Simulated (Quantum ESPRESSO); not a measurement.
**Li2O (Fm-3m): from Born charge to LO-TO splitting**

How high does the longitudinal optical mode of Li2O (Fm-3m) lie, given the transverse one, the Born charge and ε∞?

Main program and level: Quantum ESPRESSO 7.5; DFT LDA, scalar-relativistic, plane waves, PseudoDojo norm-conserving pseudopotentials.

**1. The relaxed structure**

The structure is cubic, space group Fm-3m (No. 225). Conventional cell: a = 4.491 Å, b = 4.491 Å, c = 4.491 Å, α = 90.00°, β = 90.00°, γ = 90.00°. Nearest to Li lie 4 O at 1.94 Å. Nearest to O lie 8 Li at 1.94 Å. Farther neighbours and most contacts between anions are not listed.

This is the cell after its relaxation at this level of theory, not the database cell from which that began.

**2. What the response run gave**

A linear-response run on the relaxed cell, with the response to an electric field; only its zone-centre results are used. Cutoff 84 Ry, k mesh 12×12×12.

The log of the run:

```text
[banners, grids, parts of the stress and lines that vanish by symmetry left out]
Program PHONON v.7.5
     Reading xml data from directory:

[...]
Exchange-correlation= PW
                           (   1   4   0   0   0   0   0)
[...]
kinetic-energy cut-off    =      84.0000  Ry
     charge density cut-off    =     336.0000  Ry
     convergence threshold     =      1.0E-18
[...]
Exchange-correlation= PW
                           (   1   4   0   0   0   0   0)
[...]
q = (   0.0000000   0.0000000   0.0000000 )
     49 Sym.Ops. (with q -> -q+G )
     G cutoff =  306.5009  (  16049 G-vectors)     FFT grid: ( 36, 36, 36)
     number of k points=    72
[...]
Mode symmetry, O_h (m-3m)  point group:
[...]
Dielectric constant
[...]
End of electric fields calculation
          Dielectric constant in cartesian axis
          (       2.897449219      -0.000000000      -0.000000000 )
          (      -0.000000000       2.897449219       0.000000000 )
          (      -0.000000000       0.000000000       2.897449219 )
          Effective charges (d Force / dE) in cartesian axis without acoustic sum rule applied (asr)
           atom    1  Li    Mean Z*:        0.88896
      Ex  (        0.88896       -0.00000       -0.00000 )
      Ey  (       -0.00000        0.88896        0.00000 )
      Ez  (       -0.00000        0.00000        0.88896 )
           atom    2  Li    Mean Z*:        0.88896
      Ex  (        0.88896       -0.00000       -0.00000 )
      Ey  (       -0.00000        0.88896        0.00000 )
      Ez  (       -0.00000        0.00000        0.88896 )
           atom    3  O     Mean Z*:       -1.77785
      Ex  (       -1.77785       -0.00000       -0.00000 )
      Ey  (       -0.00000       -1.77785        0.00000 )
      Ez  (       -0.00000        0.00000       -1.77785 )
          Effective charges Sum: Mean:        0.00007
[...]
Effective charges (d Force / dE) in cartesian axis with asr applied:
           atom    1  Li    Mean Z*:        0.88894
[...]
atom    2  Li    Mean Z*:        0.88894
[...]
atom    3  O     Mean Z*:       -1.77788
[...]
Representation #   1 modes #   1   2   3
[...]
End of self-consistent calculation
     Convergence has been achieved
     Representation #   2 modes #   4   5   6
[...]
End of self-consistent calculation
     Convergence has been achieved
     Representation #   3 modes #   7   8   9
[...]
End of self-consistent calculation
     Convergence has been achieved
[...]
Dielectric constant in cartesian axis
          (       2.897449219      -0.000000000      -0.000000000 )
          (      -0.000000000       2.897449219       0.000000000 )
          (      -0.000000000       0.000000000       2.897449219 )
          Effective charges (d Force / dE) in cartesian axis without acoustic sum rule applied (asr)
           atom    1  Li    Mean Z*:        0.88896
      Ex  (        0.88896       -0.00000       -0.00000 )
      Ey  (       -0.00000        0.88896        0.00000 )
      Ez  (       -0.00000        0.00000        0.88896 )
           atom    2  Li    Mean Z*:        0.88896
      Ex  (        0.88896       -0.00000       -0.00000 )
      Ey  (       -0.00000        0.88896        0.00000 )
      Ez  (       -0.00000        0.00000        0.88896 )
           atom    3  O     Mean Z*:       -1.77785
      Ex  (       -1.77785       -0.00000       -0.00000 )
      Ey  (       -0.00000       -1.77785        0.00000 )
      Ez  (       -0.00000        0.00000       -1.77785 )
          Effective charges Sum: Mean:        0.00007
[...]
Effective charges (d Force / dE) in cartesian axis with asr applied:
           atom    1  Li    Mean Z*:        0.88894
[...]
atom    2  Li    Mean Z*:        0.88894
[...]
atom    3  O     Mean Z*:       -1.77788
[...]
q = (    0.000000000   0.000000000   0.000000000 )
[...]
freq (    1) =       0.074879 [THz] =       2.497679 [cm-1]
     freq (    2) =       0.074879 [THz] =       2.497679 [cm-1]
     freq (    3) =       0.074879 [THz] =       2.497679 [cm-1]
     freq (    4) =      14.423261 [THz] =     481.108212 [cm-1]
     freq (    5) =      14.423261 [THz] =     481.108212 [cm-1]
     freq (    6) =      14.423261 [THz] =     481.108212 [cm-1]
     freq (    7) =      16.873934 [THz] =     562.853848 [cm-1]
     freq (    8) =      16.873934 [THz] =     562.853848 [cm-1]
     freq (    9) =      16.873934 [THz] =     562.853848 [cm-1]
[...]
Mode symmetry, O_h (m-3m)  point group:
     freq (   1-   3) =          2.5  [cm-1]   --> T_1u G_15  G_4- I
     freq (   4-   6) =        481.1  [cm-1]   --> T_1u G_15  G_4- I
     freq (   7-   9) =        562.9  [cm-1]   --> T_2g G_25' G_5+ R

   JOB DONE.
```

```
                       quantity   value
             cell volume Ω (Å³)  22.645
                 mass of Li (u)   6.940
                  mass of O (u)  15.999
     Born charge of Li, raw (e)   0.889
      Born charge of O, raw (e)  -1.778
                             ε∞   2.897
ω(TO) after the sum rule (cm⁻¹)   481.1
```

**3. The calculation**

The charges must sum to zero over the cell; taking off their mean, 0.000 e, leaves Z* = -1.778 e on O. In the polar mode O moves against the two Li, so the reduced mass is μ = 16.00 × 13.88 / 29.88 = 7.432 u.

A longitudinal wave builds up a field that adds to the restoring force: ω(LO)² = ω(TO)² + 4π Z*² / (μ Ω ε∞), in Hartree atomic units. With μ = 13548 electron masses and Ω = 152.81 bohr³ the second term is 6.6216e-06 Ha², or 318955 cm⁻² (1 Ha = 219474.6 cm⁻¹).

So ω(LO) = √(231457 + 318955) = 741.9 cm⁻¹, and by the Lyddane-Sachs-Teller relation ε₀ = ε∞ (ω(LO)/ω(TO))² = 6.89.

**4. Check against the program**

The analysis program adds the same non-analytic term to the full matrix, here for q along (1 0 0).

The log of the run:

```text
[banners, grids, parts of the stress and lines that vanish by symmetry left out]
[banner, memory and clock lines left out]
Program DYNMAT v.7.5

     Reading Dynamical Matrix from file g.dyn
     ...Force constants read
     ...epsilon and Z* read

     Polarizability (A^3 units)
     multiply by 0.612564 for Clausius-Mossotti correction
         3.419220   -0.000000   -0.000000
        -0.000000    3.419220    0.000000
        -0.000000    0.000000    3.419220

     IR activities are in (D/A)^2/amu units

# mode   [cm-1]    [THz]      IR
    1     -0.00   -0.0000    0.0000
    2     -0.00   -0.0000    0.0000
[...]
8    562.84   16.8736    0.0000
    9    741.90   22.2415    9.8119

[end of the log left out, with the tail of the file of modes that dynmat.x writes under the same name]
```

ε₀ comes from the program's run without a direction of q.

```
    quantity  by hand  program
ω(LO) (cm⁻¹)    741.9    741.9
          ε₀     6.89     6.89
```

**5. Outcome**

| Item | Value |
| --- | --- |
| TO mode | 481.1 cm⁻¹ |
| LO mode | 741.9 cm⁻¹ |
| static dielectric constant | 6.890 |

In words: The LO mode of Li2O (Fm-3m) lies at 742 cm⁻¹, 261 cm⁻¹ above the TO mode; the formula meets the program within 0.1 cm⁻¹, as it must for a cubic crystal with one polar mode. ω(LO)² − ω(TO)² goes with Z*²/ε∞: an error of 5 % in ε∞ would move the LO mode by 10.3 cm⁻¹, and semilocal functionals tend to overestimate ε∞. These are harmonic values at zero temperature, at the volume of this functional, for the structure held cubic; stability elsewhere in the zone is no part of this calculation.

Wall times in the study that this comes from, which may hold more runs than are used here (LDA, Li2O, 3 atoms, k-mesh 12×12×12, cutoff 84 Ry), on shared hosts:

| program | run | hardware | runs | wall time |
| --- | --- | --- | --- | --- |
| Quantum ESPRESSO's pw.x | SCF | 4 MPI ranks of Intel Xeon at 2.70GHz | 1 | 6.7 s |
| Quantum ESPRESSO's ph.x | phonons by linear response | 4 MPI ranks of Intel Xeon at 2.70GHz | 1 | 82 s |
| Quantum ESPRESSO's dynmat.x | zone-centre modes, IR and Raman | 1 thread of Intel Xeon at 2.70GHz | 2 | 0.63 to 0.64 s each |

Each time is that of one step. Some steps read the files of earlier runs, which need not all be listed here.

[Host names and launcher messages were left out of these logs when they were recorded.]

[Logs are printed without paths, hosts, clocks, repeated set-up lines and the standing remarks that a program may print on its own settings, such as how far it seeks lower states.]

[Hosts, paths, dates, database ids (printed as entryN), source tags and the programs' standing remarks are cut or masked in the printed files.]
